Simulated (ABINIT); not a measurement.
## In2S3 (R-3c): G0W0 in ABINIT against the screening cutoff in the self-energy

Aim: move the screening cutoff in the self-energy of a G0W0 run on In2S3 (R-3c) over a wide range.

Main program and level: ABINIT 10.8.3; PBEsol and many-body steps on it, plane waves.

## Step 1: The starting structure

Symmetry: R-3c, No. 167, trigonal system. Conventional cell: a = 6.561 Å, b = 6.561 Å, c = 17.570 Å, α = 90.00°, β = 90.00°, γ = 120.00°. Nearest to In lie 6 S at 2.51 to 2.75 Å. Nearest to S lie 4 In at 2.51 to 2.75 Å. Farther neighbours and most contacts between anions are not listed.

The cell and positions come from the Crystallography Open Database and are kept as given unless a step says otherwise.

## Step 2: Screening, 2×2×2 mesh, 398 bands, screening to 176.9 eV

This step: ABINIT 10.8.3; RPA screening on PBEsol, plane waves, norm-conserving pseudopotentials.

The RPA dielectric matrix is built and inverted for each q.

run.abi reads:

```
acell 3*1.0 Angstrom
rprim 
  3.280500000020 1.893997558088 5.856666666700
  -3.280500000020 1.893997558088 5.856666666700
  0.000000000000 -3.787995116177 5.856666666700
ntypat 2
znucl 49 16
natom 10
typat 1 1 1 1 2 2 2 2 2 2
xred 
  0.355000000000 0.355000000000 0.355000000000
  0.145000000000 0.145000000000 0.145000000000
  0.645000000000 0.645000000000 0.645000000000
  0.855000000000 0.855000000000 0.855000000000
  0.560000000000 0.940000000000 0.250000000000
  0.250000000000 0.560000000000 0.940000000000
  0.940000000000 0.250000000000 0.560000000000
  0.440000000000 0.060000000000 0.750000000000
  0.750000000000 0.440000000000 0.060000000000
  0.060000000000 0.750000000000 0.440000000000
pp_dirpath "pseudos"
pseudos "In.upf, S.upf"
ecut 31
ngkpt 2 2 2
nshiftk 1
shiftk 0 0 0
kptopt 1
chksymbreak 0
istwfk *1
occopt 1
irdwfk 1
optdriver 3
nband 398
ecuteps 6.5
inclvkb 2
awtr 1
symchi 1
indata_prefix "in"
outdata_prefix "out"
tmpdata_prefix "tmp"
```

Command:

```
$ OMP_NUM_THREADS=1 mpirun -n 8 abinit run.abi > log
```

Log:

```text
.Version 10.8.3 of ABINIT. v10.8.2 released Aug 2026.

 Symmetries : space group R-3 c (#167); Bravais hR (rhombohedral)
[... echo of the input left out ...]
== DATASET  1 ==================================================================
-   mpi_nproc: 8, omp_nthreads: 1 (-1 if OMP is not activated)

--- !DatasetInfo
iteration_state: {dtset: 1, }
dimensions: {natom: 10, nkpt: 4, mband: 398, nsppol: 1, nspinor: 1, nspden: 1, mpw: 12219, }
cutoff_energies: {ecut:  31.0, pawecutdg:  -1.0, }
electrons: {nelect:   8.80000000E+01, charge:   0.00000000E+00, occopt:   1.00000000E+00, tsmear:   1.00000000E-02, }

 SCREENING: Calculation of the susceptibility and dielectric matrices

 Based on a program developped by R.W. Godby, V. Olevano, G. Onida, and L. Reining.
 Incorporated in ABINIT by V. Olevano, G.-M. Rignanese, and M. Torrent.
.Using double precision arithmetic ; gwpc =  8

[... cell and pseudopotentials left out ...]
--------------------------------------------------------------------------------

 ==== K-mesh for the wavefunctions ====
 Number of points in the irreducible wedge :     4
[... list of points left out ...]
 Together with 12 symmetry operations and time-reversal symmetry
 yields     8 points in the full Brillouin Zone.

 ==== Q-mesh for the screening function ====
 Number of points in the irreducible wedge :     4
[... list of points left out ...]
 Together with 12 symmetry operations and time-reversal symmetry
 yields     8 points in the full Brillouin Zone.

 setmesh: FFT mesh size selected  =    50x   50x   50
          total number of points  =       125000

 vcoul_init : cutoff-mode = AUXILIARY_FUNCTION
 q-points for optical limit:   1
     1)      0.000010    0.000020    0.000030

- screening: taking advantage of time-reversal symmetry
- Maximum band index for partially occupied states nbvw = 44
- Remaining bands to be divided among processors   nbcw = 354
- Number of bands treated by each node ~44

 Number of electrons calculated from density =   88.0000; Expected =   88.0000
 average of density, n =  0.059726
 r_s =    1.5870
 omega_plasma =   23.5743 [eV]

 calculating chi0 at frequencies [eV] :
  1    0.000000E+00    0.000000E+00
  2    0.000000E+00    2.357426E+01

--------------------------------------------------------------------------------
  q-point number  1        q = ( 0.000000, 0.000000, 0.000000) [r.l.u.]
--------------------------------------------------------------------------------
[... chi0 elements left out ...]
 For q-point:  0.000010 0.000020 0.000030
  dielectric constant =  41.7150
  dielectric constant without local fields =  43.8409

  Average fulfillment of the sum rule on Im[epsilon] for q-point    1 :     85.15  [%]
[... wings left out ...]
  q-point number  2        q = ( 0.500000, 0.000000, 0.000000) [r.l.u.]
--------------------------------------------------------------------------------
[... chi0 elements left out ...]
  Average fulfillment of the sum rule on Im[epsilon] for q-point    2 :     91.10  [%]

 [... 2 further q-points ...]
```

Elapsed: 2.9 min, on 8 MPI ranks of AMD EPYC 9B45 (Zen 5), shared host; peak memory 7.9 GiB.

This step gave:

```yaml
eps_infinity_with_local_fields_on_this_mesh_along_the_program_s_q_direction: 41.72
the_same_without_local_fields: 43.84
plasma_frequency: 23.57 eV
plane_waves_in_the_screening_matrix: 1183
```

Local fields lower ε∞ by 5 %. On a Γ-centred mesh this coarse the value itself is usually too large, while a short band sum pulls it down.

## Step 3: 0.7 Ha

This step: G0W0 on PBEsol, plane waves, norm-conserving pseudopotentials.

Edit run.abi of step 2 so:

```diff
@@ -31,8 +31,17 @@
 irdwfk 1
-optdriver 3
+optdriver 4
 nband 398
-ecuteps 6.5
-inclvkb 2
-awtr 1
-symchi 1
+gwcalctyp 0
+ecutsigx 31
+symsigma 1
+nkptgw 2
+kptgw 
+  0.5000000000 0.0000000000 0.0000000000
+  0.0000000000 0.0000000000 0.0000000000
+bdgw 
+  43 46
+  43 46
+ecuteps 0.7
+irdscr 1
+ppmodel 1
 indata_prefix "in"
```

Log:

```text
.Version 10.8.3 of ABINIT. v10.8.2 released Aug 2026.

 Symmetries : space group R-3 c (#167); Bravais hR (rhombohedral)
[... echo of the input left out ...]
== DATASET  1 ==================================================================
-   mpi_nproc: 8, omp_nthreads: 1 (-1 if OMP is not activated)

--- !DatasetInfo
iteration_state: {dtset: 1, }
dimensions: {natom: 10, nkpt: 4, mband: 398, nsppol: 1, nspinor: 1, nspden: 1, mpw: 12219, }
cutoff_energies: {ecut:  31.0, pawecutdg:  -1.0, }
electrons: {nelect:   8.80000000E+01, charge:   0.00000000E+00, occopt:   1.00000000E+00, tsmear:   1.00000000E-02, }

 SIGMA: Calculation of the GW corrections

 Based on a program developped by R.W. Godby, V. Olevano, G. Onida, and L. Reining.
 Incorporated in ABINIT by V. Olevano, G.-M. Rignanese, and M. Torrent.
.Using double precision arithmetic ; gwpc =  8

[... cell and pseudopotentials left out ...]
--------------------------------------------------------------------------------

 ==== K-mesh for the wavefunctions ====
 Number of points in the irreducible wedge :     4
[... list of points left out ...]
 Together with 12 symmetry operations and time-reversal symmetry
 yields     8 points in the full Brillouin Zone.

 ==== Q-mesh for screening function ====
 Number of points in the irreducible wedge :     4
[... list of points left out ...]
 Together with 12 symmetry operations and time-reversal symmetry
 yields     8 points in the full Brillouin Zone.

 vcoul_init : cutoff-mode = AUXILIARY_FUNCTION
 q-points for optical limit:   1
     1)      0.000010    0.000020    0.000030
 setmesh: FFT mesh size selected  =    72x   72x   72
          total number of points  =       373248

 Number of electrons calculated from density =   88.0000; Expected =   88.0000
 average of density, n =  0.059726
 r_s =    1.5870
 omega_plasma =   23.5743 [eV]

 === KS Band Gaps ===
  >>>> For spin  1
   Minimum direct gap =   0.6855 [eV], located at k-point      :   0.0000  0.0000  0.0000
   Fundamental gap    =   0.6104 [eV], Top of valence bands at :   0.5000  0.0000  0.0000
                                       Bottom of conduction at :   0.0000  0.0000  0.0000
 SIGMA fundamental parameters:
 PLASMON POLE MODEL  1
 number of plane-waves for SigmaX                12219
 number of plane-waves for SigmaC and W             47
 number of plane-waves for wavefunctions         12219
 number of bands                                   398
 number of independent spin polarizations            1
 number of spinorial components                      1
 number of k-points in IBZ                           4
 number of q-points in IBZ                           4
 number of symmetry operations                      12
 number of k-points in BZ                            8
 number of q-points in BZ                            8
 number of frequencies for dSigma/dE                 9
 frequency step for dSigma/dE [eV]                0.25
 number of omega for Sigma on real axis              0
 max omega for Sigma on real axis  [eV]           0.00
 zcut for avoiding poles [eV]                     0.10

 EPSILON^-1 parameters (SCR file):
 dimension of the eps^-1 matrix on file           1183
 dimension of the eps^-1 matrix used                47
 number of plane-waves for wavefunctions         12219
 number of bands                                   398
 number of q-points in IBZ                           4
 number of frequencies                               2
 number of real frequencies                          1
 number of imag frequencies                          1

 matrix elements of self-energy operator (all in [eV])

 Perturbative Calculation

--- !SelfEnergy_ee
iteration_state: {dtset: 1, }
kpoint     : [   0.500,    0.000,    0.000, ]
spin       : 1
KS_gap     :    2.398
QP_gap     :    2.888
Delta_QP_KS:    0.490
data: !SigmaeeData |
     Band     E0 <VxcDFT>   SigX SigC(E0)      Z dSigC/dE  Sig(E)    E-E0       E
       43   4.173 -13.255 -15.488   2.557   0.807  -0.240 -12.993   0.261   4.434
       44   4.173 -13.255 -15.488   2.557   0.807  -0.240 -12.993   0.261   4.434
       45   6.570 -12.226  -8.492  -2.816   0.819  -0.221 -11.474   0.751   7.322
       46   6.570 -12.226  -8.492  -2.816   0.819  -0.221 -11.474   0.751   7.322

--- !SelfEnergy_ee
iteration_state: {dtset: 1, }
kpoint     : [   0.000,    0.000,    0.000, ]
spin       : 1
KS_gap     :    0.685
QP_gap     :    1.243
Delta_QP_KS:    0.557
data: !SigmaeeData |
     Band     E0 <VxcDFT>   SigX SigC(E0)      Z dSigC/dE  Sig(E)    E-E0       E
       43   4.098 -13.116 -15.484   2.617   0.805  -0.242 -12.915   0.200   4.298
       44   4.098 -13.116 -15.484   2.617   0.805  -0.242 -12.915   0.200   4.298
       45   4.783 -12.975  -9.150  -2.906   0.824  -0.214 -12.218   0.758   5.541
       46   6.558 -12.534  -9.099  -2.554   0.816  -0.226 -11.815   0.719   7.277

== END DATASET(S) ==============================================================
================================================================================

 -outvars: echo values of variables after computation  --------
           etotal      0.0000000000E+00
            nband         398
             nkpt           4
          spgroup         167
 [... the other variables as echoed above ...]

 Calculation completed.
```

It took 4.8 s on 8 MPI ranks; peak memory 2.9 GiB; 36 s of CPU time.

This step gave:

```
G0W0 gap on the points computed              : 1.107 eV
starting gap on the mesh                     : 0.6106 eV
k of the valence top                         : 0.5, 0, 0
k of the conduction bottom                   : 0, 0, 0
Z at the valence top                         : 0.807
Z at the conduction bottom                   : 0.824
least direct G0W0 gap on the computed points : 1.243 eV
```

## Step 4: 1.3 Ha

Edit run.abi of step 3 so:

```diff
@@ -43,3 +43,3 @@
   43 46
-ecuteps 0.7
+ecuteps 1.3
 irdscr 1
```

Log:

```text
.Version 10.8.3 of ABINIT. v10.8.2 released Aug 2026.

 Symmetries : space group R-3 c (#167); Bravais hR (rhombohedral)
[... echo of the input left out ...]
== DATASET  1 ==================================================================
-   mpi_nproc: 8, omp_nthreads: 1 (-1 if OMP is not activated)

--- !DatasetInfo
iteration_state: {dtset: 1, }
dimensions: {natom: 10, nkpt: 4, mband: 398, nsppol: 1, nspinor: 1, nspden: 1, mpw: 12219, }
cutoff_energies: {ecut:  31.0, pawecutdg:  -1.0, }
electrons: {nelect:   8.80000000E+01, charge:   0.00000000E+00, occopt:   1.00000000E+00, tsmear:   1.00000000E-02, }

 SIGMA: Calculation of the GW corrections

 Based on a program developped by R.W. Godby, V. Olevano, G. Onida, and L. Reining.
 Incorporated in ABINIT by V. Olevano, G.-M. Rignanese, and M. Torrent.
.Using double precision arithmetic ; gwpc =  8

[... cell and pseudopotentials left out ...]
--------------------------------------------------------------------------------

 ==== K-mesh for the wavefunctions ====
 Number of points in the irreducible wedge :     4
[... list of points left out ...]
 Together with 12 symmetry operations and time-reversal symmetry
 yields     8 points in the full Brillouin Zone.

 ==== Q-mesh for screening function ====
 Number of points in the irreducible wedge :     4
[... list of points left out ...]
 Together with 12 symmetry operations and time-reversal symmetry
 yields     8 points in the full Brillouin Zone.

 vcoul_init : cutoff-mode = AUXILIARY_FUNCTION
 q-points for optical limit:   1
     1)      0.000010    0.000020    0.000030
 setmesh: FFT mesh size selected  =    72x   72x   72
          total number of points  =       373248

 Number of electrons calculated from density =   88.0000; Expected =   88.0000
[...]
number of omega for Sigma on real axis              0
 max omega for Sigma on real axis  [eV]           0.00
 zcut for avoiding poles [eV]                     0.10

 EPSILON^-1 parameters (SCR file):
 dimension of the eps^-1 matrix on file           1183
 dimension of the eps^-1 matrix used               113
 number of plane-waves for wavefunctions         12219
 number of bands                                   398
 number of q-points in IBZ                           4
 number of frequencies                               2
 number of real frequencies                          1
 number of imag frequencies                          1

 matrix elements of self-energy operator (all in [eV])

 Perturbative Calculation

--- !SelfEnergy_ee
iteration_state: {dtset: 1, }
kpoint     : [   0.500,    0.000,    0.000, ]
spin       : 1
KS_gap     :    2.398
QP_gap     :    2.782
Delta_QP_KS:    0.385
data: !SigmaeeData |
     Band     E0 <VxcDFT>   SigX SigC(E0)      Z dSigC/dE  Sig(E)    E-E0       E
       43   4.173 -13.255 -15.488   2.420   0.788  -0.270 -13.107   0.147   4.320
       44   4.173 -13.255 -15.488   2.420   0.788  -0.270 -13.107   0.147   4.320
       45   6.570 -12.226  -8.492  -3.072   0.805  -0.242 -11.694   0.532   7.102
[...]
--- !SelfEnergy_ee
iteration_state: {dtset: 1, }
kpoint     : [   0.000,    0.000,    0.000, ]
spin       : 1
KS_gap     :    0.685
QP_gap     :    1.137
Delta_QP_KS:    0.451
data: !SigmaeeData |
     Band     E0 <VxcDFT>   SigX SigC(E0)      Z dSigC/dE  Sig(E)    E-E0       E
[...]
45   4.783 -12.975  -9.150  -3.147   0.810  -0.235 -12.426   0.549   5.332
       46   6.558 -12.534  -9.099  -2.806   0.800  -0.250 -12.030   0.503   7.061

== END DATASET(S) ==============================================================
================================================================================

 -outvars: echo values of variables after computation  --------
           etotal      0.0000000000E+00
            nband         398
             nkpt           4
          spgroup         167
 [... the other variables as echoed above ...]

 Calculation completed.
```

Elapsed: 5.3 s, on 8 MPI ranks; peak memory 2.9 GiB.

Numbers from this step:

| Item | Value |
| --- | --- |
| G0W0 gap on the points computed | 1.012 eV |
| starting gap on the mesh | 0.6106 eV |
| k of the valence top | 0.5, 0, 0 |
| k of the conduction bottom | 0, 0, 0 |
| Z at the valence top | 0.788 |
| Z at the conduction bottom | 0.81 |
| least direct G0W0 gap on the computed points | 1.137 eV |

## Step 5: 2.3 Ha

The self-energy is evaluated for the states that the input lists, and the levels follow from it, in one-shot runs by the linearised quasiparticle equation.

Edit run.abi of step 4 so:

```diff
@@ -43,3 +43,3 @@
   43 46
-ecuteps 1.3
+ecuteps 2.3
 irdscr 1
```

Log:

```text
.Version 10.8.3 of ABINIT. v10.8.2 released Aug 2026.

 Symmetries : space group R-3 c (#167); Bravais hR (rhombohedral)
[... echo of the input left out ...]
== DATASET  1 ==================================================================
-   mpi_nproc: 8, omp_nthreads: 1 (-1 if OMP is not activated)

--- !DatasetInfo
iteration_state: {dtset: 1, }
dimensions: {natom: 10, nkpt: 4, mband: 398, nsppol: 1, nspinor: 1, nspden: 1, mpw: 12219, }
cutoff_energies: {ecut:  31.0, pawecutdg:  -1.0, }
[...]
Band     E0 <VxcDFT>   SigX SigC(E0)      Z dSigC/dE  Sig(E)    E-E0       E
[...]
45   4.783 -12.975  -9.150  -3.308   0.801  -0.249 -12.561   0.414   5.197
       46   6.558 -12.534  -9.099  -3.022   0.791  -0.264 -12.207   0.327   6.885

== END DATASET(S) ==============================================================
================================================================================

 -outvars: echo values of variables after computation  --------
           etotal      0.0000000000E+00
            nband         398
             nkpt           4
          spgroup         167
 [... the other variables as echoed above ...]

 Calculation completed.
```

The job ended after 9.2 s (8 MPI ranks; peak memory 4.2 GiB).

Numbers from this step:

```
G0W0 gap on the points computed              : 1.049 eV
starting gap on the mesh                     : 0.6106 eV
k of the valence top                         : 0.5, 0, 0
k of the conduction bottom                   : 0, 0, 0
least direct G0W0 gap on the computed points : 1.176 eV
```

The gap on the mesh goes from 0.61 eV to 1.05 eV, a correction of +0.44 eV.

## Step 6: 3.2 Ha

Edit run.abi of step 5 so:

```diff
@@ -43,3 +43,3 @@
   43 46
-ecuteps 2.3
+ecuteps 3.2
 irdscr 1
```

Log:

```text
.Version 10.8.3 of ABINIT. v10.8.2 released Aug 2026.

 Symmetries : space group R-3 c (#167); Bravais hR (rhombohedral)
[... echo of the input left out ...]
== DATASET  1 ==================================================================
-   mpi_nproc: 8, omp_nthreads: 1 (-1 if OMP is not activated)

--- !DatasetInfo
iteration_state: {dtset: 1, }
dimensions: {natom: 10, nkpt: 4, mband: 398, nsppol: 1, nspinor: 1, nspden: 1, mpw: 12219, }
cutoff_energies: {ecut:  31.0, pawecutdg:  -1.0, }
[...]
Band     E0 <VxcDFT>   SigX SigC(E0)      Z dSigC/dE  Sig(E)    E-E0       E
[...]
45   4.783 -12.975  -9.150  -3.372   0.798  -0.254 -12.613   0.362   5.145
       46   6.558 -12.534  -9.099  -3.092   0.788  -0.268 -12.263   0.270   6.828

== END DATASET(S) ==============================================================
================================================================================

 -outvars: echo values of variables after computation  --------
           etotal      0.0000000000E+00
            nband         398
             nkpt           4
          spgroup         167
 [... the other variables as echoed above ...]

 Calculation completed.
```

It took 15 s on 8 MPI ranks; peak memory 4.4 GiB.

Numbers from this step:

| Quantity | Value |
| --- | --- |
| G0W0 gap on the points computed | 1.063 eV |
| starting gap on the mesh | 0.6106 eV |
| k of the valence top | 0.5, 0, 0 |
| k of the conduction bottom | 0, 0, 0 |
| least direct G0W0 gap on the computed points | 1.198 eV |

Against the run before, the gap moves by +0.014 eV.

(Continued in part 2 of 2.)

[Paths, hosts, dates, memory and timing lines, banners, echoed tables and standing remarks are left out of the program output.]

[Logs are printed without paths, hosts, clocks, repeated set-up lines and the standing remarks that a program may print on its own settings, such as how far it seeks lower states.]

[Runs of the session that timed out or met a known fault of the program may be left out.]

[Hosts, paths, dates, database ids (printed as entryN), source tags and the programs' standing remarks are cut or masked in the printed files.]

[G0W0 gaps are taken among the corrected bands and points alone; a level outside them can change the order at an edge.]

[Where the unnamed code stands beside ABINIT at settings called matched, ABINIT's density can come from a denser mesh and the files from another edition; pairs whose starting gaps differed by over 0.03 eV were left out, so agreement reads better than it is.]
